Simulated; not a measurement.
# One crystal, many levels of theory: SnS (Pnma), part 2 of 3

Aim: the gap of SnS (Pnma) at several levels of theory on one structure, with the time that each takes.

Density functionals, hybrids and G0W0, plane waves, PAW. Known limits of the many-body steps: finite bands, screening cutoff and k mesh; no spin-orbit coupling in G0W0.

So far. Step 5 (PBE+SOC on the 2×6×6 mesh): Over mesh and listed points the gap is 0.754 eV, from k = (0.000, 0.000, 0.450) to k = (0.000, 0.333, 0.000). The least direct gap found is 0.909 eV, at k = (0.000, 0.300, 0.000). On the 2×6×6 mesh alone the same run gives 0.823 eV, so that mesh misses an edge of PBE+SOC: 0.823 − 0.754 = +0.069 eV.

In doubt: masses and optical values from hybrid runs of this build are listed as unsure (step 9), which bears on the screening that GW takes from such a start.

## (7) PBE0 on the 2×4×4 mesh

PBE0 mixes in a quarter of exact exchange at all distances.

This step: DFT, PBE0, plane waves, PAW.

Input file input.yaml:

```yaml
crystal:
  lattice:
    - [11.2, 0.0, 0.0]
    - [0.0, 3.987, 0.0]
    - [0.0, 0.0, 4.334]
  atoms:
    - { symbol: Sn, position: [0.1194, 0.25, 0.1198] }
    - { symbol: Sn, position: [0.3806, 0.75, 0.6198] }
    - { symbol: Sn, position: [0.6194, 0.25, 0.3802] }
    - { symbol: Sn, position: [0.8806, 0.75, 0.8802] }
    - { symbol: S, position: [0.8508, 0.25, 0.4793] }
    - { symbol: S, position: [0.6492, 0.75, 0.9793] }
    - { symbol: S, position: [0.3508, 0.25, 0.0207] }
    - { symbol: S, position: [0.1492, 0.75, 0.5207] }
kpoints:
  mp_grid: { grid: [2, 4, 4] }
  band_path:
    path:
      - [0.0, 0.0, 0.0]
      - [0.5, 0.0, 0.0]
      - [0.5, 0.5, 0.0]
      - [0.0, 0.5, 0.0]
      - [0.0, 0.0, 0.5]
      - [0.5, 0.0, 0.5]
      - [0.5, 0.5, 0.5]
      - [0.0, 0.5, 0.5]
      - [0.0, 0.0, 0.45]
      - [0.0, 0.3333333333, 0.0]
      - [0.0, 0.3, 0.0]
    npoints: 1
hamiltonian:
  xc: pbe0
scf:
  occupations: { method: fixed }
  n_extra_bands: 6
output:
  eigenvalues: true
```

Started as:

```console
dft run input.yaml --threads 2 --pin off --max-ram 92160MiB --backend cuda --events-out ev --progress --plain --runs-dir out --devices 1 --max-vram 13GiB  # rebuilt from the run's record
```

Numbers of over 12 decimals in the logs are rounded to 6 here.

The program printed:

```text
[...]
GPUs: using 1 of 1 available (devices: 1).
[...]
GPU FFT provider: cuFFT
GPU libraries: cuBLAS 13.8.2, cuFFT 12.4.0, cuSOLVER 12.3.4
Crystal: 8 atoms, lattice volume = 193.532 Å³
Basis set: ecut = 420 eV, 3783 PW (Γ)
Bands: 46, of which v1, the nominal top of the filled ones, is band 40 counted from 1 (39 counted from 0)
Symmetry: 8 space group operations
[...]
k-points: 18 of 32
[...]
Fermi energy:    7.733829 eV
[...]
--- Band table (eV; the first three rows and the last of 18) ---
  k-point 0: bands = [... 36 lower, 5.3638, 6.3030, 6.6365, 6.9989, 9.7228, 11.8333, 11.9097, 12.0428, ... 2 higher]
  k-point 1: bands = [... 36 lower, 6.0477, 6.3458, 7.0239, 7.3982, 10.2460, 10.3098, 11.3845, 11.5373, ... 2 higher]
  k-point 2: bands = [... 36 lower, 6.5818, 6.5818, 7.7172, 7.7172, 10.3004, 10.3004, 10.7974, 10.7974, ... 2 higher]
  k-point 17: bands = [... 36 lower, 5.6966, 5.6966, 5.6966, 5.6966, 11.5527, 11.5527, 11.5527, 11.5527, ... 2 higher]
[key lines of the parts left out:]
Free energy (F): -27724.781613 eV
```

Elapsed: 59 s, on 1 × NVIDIA H100 80GB HBM3 (shared by 6 runs) with 2 threads of AMD EPYC 7R13 (Zen 3), shared host; peak memory 1.5 GiB; 59 s of CPU time.

Numbers from this step:

```yaml
gap: 1.621 eV
valence_top_at: k = (0.000, 0.000, 0.450)
conduction_bottom_at: k = (0.000, 0.333, 0.000)
least_direct_gap: 1.901 eV
exact_exchange_fraction: 0.25
```

Over mesh and listed points the gap is 1.621 eV, from k = (0.000, 0.000, 0.450) to k = (0.000, 0.333, 0.000). The least direct gap found is 1.901 eV, at k = (0.000, 0.333, 0.000). On the 2×4×4 mesh alone the same run gives 1.989 eV, so that mesh misses an edge of PBE0: 1.989 − 1.621 = +0.368 eV. PBE0 against HSE06: 1.621 − 1.125 = +0.496 eV, with the same mesh, files and cutoff, and both edges at the same k points.

## (8) G0W0@PBE, 2×4×4 mesh, 1061 empty bands, screening to 180 eV

G0W0 replaces the xc potential by a self-energy built once from the orbitals of the start. Levels are corrected in the window of bands that the input names, at points of the mesh.

This step: G0W0 on PBE, plane waves, PAW.

Input file input.yaml:

```yaml
crystal:
  lattice:
    - [11.2, 0.0, 0.0]
    - [0.0, 3.987, 0.0]
    - [0.0, 0.0, 4.334]
  atoms:
    - { symbol: Sn, position: [0.1194, 0.25, 0.1198] }
    - { symbol: Sn, position: [0.3806, 0.75, 0.6198] }
    - { symbol: Sn, position: [0.6194, 0.25, 0.3802] }
    - { symbol: Sn, position: [0.8806, 0.75, 0.8802] }
    - { symbol: S, position: [0.8508, 0.25, 0.4793] }
    - { symbol: S, position: [0.6492, 0.75, 0.9793] }
    - { symbol: S, position: [0.3508, 0.25, 0.0207] }
    - { symbol: S, position: [0.1492, 0.75, 0.5207] }
kpoints:
  mp_grid: { grid: [2, 4, 4] }
hamiltonian:
  xc: pbe
scf:
  occupations: { method: fixed }
gw:
  n_empty_bands: 1061
  ecut_chi: 180.0
  qp_bands: [v2, c2]
  qp_kpoints: band_edges
  screening: { model: contour_deformation }
```

The program printed:

```text
GPUs: using 1 of 1 available (devices: 1).
[...]
GPU FFT provider: cuFFT
GPU libraries: cuBLAS 13.8.2, cuFFT 12.4.0, cuSOLVER 12.3.4
Crystal: 8 atoms, lattice volume = 193.532 Å³
Basis set: ecut = 420 eV, 3783 PW (Γ)
Bands: 48, of which v1, the nominal top of the filled ones, is band 40 counted from 1 (39 counted from 0)
Symmetry: 8 space group operations
[...]
k-points: 18 of 32
[...]
1    42      9.7823    -8.7101    -3.6967   -12.3099  0.7728     9.6855     9.6853  root
[...]
15    39      7.1934   -15.4274     0.9602   -13.9044  0.7469     6.6239     6.6307  root
    15    40      7.1934   -15.4274     0.9602   -13.9044  0.7469     6.6239     6.6307  root
    15    41      9.9287    -9.4222    -3.6990   -13.0351  0.7658     9.8427     9.8426  root
    15    42      9.9287    -9.4222    -3.6990   -13.0351  0.7658     9.8427     9.8426  root
[key lines of the parts left out:]
SCF converged after 6 iterations
Free energy (F): -27708.694846 eV
Fermi energy:    8.232163 eV
```

The job ended after 55 s (1 × NVIDIA H100 80GB HBM3 (shared by 6 runs) with 2 threads; peak memory 5.4 GiB; 78 s of CPU time).

This step gave:

```
bands summed                                    : 1101
RPA ε∞ on this mesh (eigenvalues)               : 12.51, 13.14, 17.36
plane waves in the screening matrix             : 1065
G0W0 gap over the corrected points              : 1.369 eV
k of the valence top                            : -0.5, 0, -0.5
k of the conduction bottom                      : 0, 0, 0
starting gap on the mesh                        : 0.9894 eV
Z at the valence top                            : 0.7560
Z at the conduction bottom                      : 0.7771
least direct G0W0 gap over the corrected points : 1.820 eV
```

Over 10 of 18 irreducible mesh points the G0W0 gap is 1.369 eV, from k = (-0.500, 0.000, -0.500) to k = Γ. The PBE gap of this run on the mesh is 0.989 eV. The two states that bound the G0W0 gap lie that far apart at the start, so the correction of the gap is 1.369 − 0.989 = +0.380 eV.

## (9) G0W0@HSE06, 2×4×4 mesh, 1061 empty bands, screening to 180 eV

This step: G0W0 on HSE06, plane waves, PAW.

Edit input.yaml of step 8 so:

```diff
@@ -17,3 +17,3 @@
 hamiltonian:
-  xc: pbe
+  xc: hse06
 scf:
```

The program printed:

```text
GPUs: using 1 of 1 available (devices: 1).
[...]
GPU FFT provider: cuFFT
GPU libraries: cuBLAS 13.8.2, cuFFT 12.4.0, cuSOLVER 12.3.4
Crystal: 8 atoms, lattice volume = 193.532 Å³
Basis set: ecut = 420 eV, 3783 PW (Γ)
Bands: 48, of which v1, the nominal top of the filled ones, is band 40 counted from 1 (39 counted from 0)
Symmetry: 8 space group operations
[...]
k-points: 18 of 32
[...]
1    41      9.9264    -8.1414    -3.7215   -11.6924  0.7950     9.7563     9.7559  root
     1    42     10.0062    -8.4016    -3.6906   -11.9048  0.7951     9.8192     9.8188  root
[...]
15    39      6.7977   -15.4327     0.8900   -14.2279  0.7727     6.4814     6.4829  root
    15    40      6.7977   -15.4327     0.8900   -14.2279  0.7727     6.4814     6.4829  root
    15    41     10.1498    -9.0020    -3.6741   -12.4945  0.7895     9.9686     9.9682  root
    15    42     10.1498    -9.0020    -3.6741   -12.4945  0.7895     9.9686     9.9682  root
[key lines of the parts left out:]
Free energy (F): -27727.031583 eV
Fermi energy:    8.029860 eV
```

Elapsed: 6.7 min, on 1 × NVIDIA H100 80GB HBM3 (shared by 6 runs) with 2 threads; peak memory 5.7 GiB; 8.8 min of CPU time.

Numbers from this step:

* bands summed: 1101
* RPA ε∞ on this mesh (eigenvalues): 9.791, 10.47, 12.24
* plane waves in the screening matrix: 1065
* G0W0 gap over the corrected points: 1.574 eV
* k of the valence top: -0.5, 0, -0.5
* k of the conduction bottom: 0, 0, 0
* starting gap on the mesh: 1.381 eV
* Z at the valence top: 0.7817
* Z at the conduction bottom: 0.7989
* least direct G0W0 gap over the corrected points: 2.046 eV

Over 9 of 18 irreducible mesh points the G0W0 gap is 1.574 eV, from k = (-0.500, 0.000, -0.500) to k = Γ. The HSE06 gap of this run on the mesh is 1.381 eV. The two states that bound the G0W0 gap lie that far apart at the start, so the correction of the gap is 1.574 − 1.381 = +0.193 eV. G0W0@HSE06 against G0W0@PBE with 1101 bands: 1.574 − 1.369 = +0.205 eV, with the same mesh, files and cutoffs, and both edges at the same k points.

## (10) G0W0@PBEsol, 2×4×4 mesh, 1061 empty bands, screening to 180 eV

This step: G0W0 on PBEsol, plane waves, PAW.

Edit input.yaml of step 9 so:

```diff
@@ -17,3 +17,3 @@
 hamiltonian:
-  xc: hse06
+  xc: pbesol
 scf:
```

The program printed:

```text
GPUs: using 1 of 1 available (devices: 1).
[...]
GPU FFT provider: cuFFT
GPU libraries: cuBLAS 13.8.2, cuFFT 12.4.0, cuSOLVER 12.3.4
Crystal: 8 atoms, lattice volume = 193.532 Å³
Basis set: ecut = 420 eV, 3783 PW (Γ)
Bands: 48, of which v1, the nominal top of the filled ones, is band 40 counted from 1 (39 counted from 0)
Symmetry: 8 space group operations
[...]
k-points: 18 of 32
[...]
1    42      9.5781    -8.7658    -3.7027   -12.4927  0.7717     9.6023     9.6023  root
[...]
15    39      7.0491   -15.3634     0.9125   -13.9722  0.7458     6.5656     6.5705  root
    15    40      7.0491   -15.3634     0.9125   -13.9722  0.7458     6.5656     6.5705  root
    15    41      9.7421    -9.4694    -3.7155   -13.2000  0.7645     9.7573     9.7573  root
    15    42      9.7421    -9.4694    -3.7155   -13.2000  0.7645     9.7573     9.7573  root
[key lines of the parts left out:]
SCF converged after 6 iterations
Free energy (F): -27342.571607 eV
Fermi energy:    8.087891 eV
```

Elapsed: 2.4 min, on 1 × NVIDIA H100 80GB HBM3 (shared by 6 runs) with 2 threads; peak memory 5.4 GiB.

This step gave:

* bands summed: 1101
* RPA ε∞ on this mesh (eigenvalues): 13.06, 13.63, 18.69
* plane waves in the screening matrix: 1065
* G0W0 gap over the corrected points: 1.371 eV
* k of the valence top: -0.5, 0, -0.5
* k of the conduction bottom: 0, 0, 0
* starting gap on the mesh: 0.9335 eV
* Z at the valence top: 0.7551
* Z at the conduction bottom: 0.7762
* least direct G0W0 gap over the corrected points: 1.812 eV

Over 9 of 18 irreducible mesh points the G0W0 gap is 1.371 eV, from k = (-0.500, 0.000, -0.500) to k = Γ. The PBEsol gap of this run on the mesh is 0.934 eV. The two states that bound the G0W0 gap lie that far apart at the start, so the correction of the gap is 1.371 − 0.934 = +0.437 eV. G0W0@PBEsol against G0W0@HSE06 with 1101 bands: 1.371 − 1.574 = −0.203 eV, with the same mesh, files and cutoffs, and both edges at the same k points.

(Part 2 of 3 ends here.)

[Paths, hosts, dates, memory and timing lines, banners, echoed tables and standing remarks are left out of the program output.]

[Logs are printed without paths, hosts, clocks, repeated set-up lines and the standing remarks that a program may print on its own settings, such as how far it seeks lower states.]

[Runs of the session that timed out or met a known fault of the program may be left out.]

[Cells called generated may have been cut or substituted from an entry of the Crystallography Open Database or the Materials Project.]

[Hosts, paths, dates, database ids (printed as entryN), source tags and the programs' standing remarks are cut or masked in the printed files.]

[Where an RPA ε∞ is given, it is that of the G0W0 mesh and is not shown converged in it. Names of k-points follow the symmetry that the program found, which can be lower than the space group named. Band edges on a path are those of the sampled points; other points can move an edge, and change direct to indirect where valleys lie close.]

[Hybrid gaps are those of their k-mesh and are not shown converged in it.]
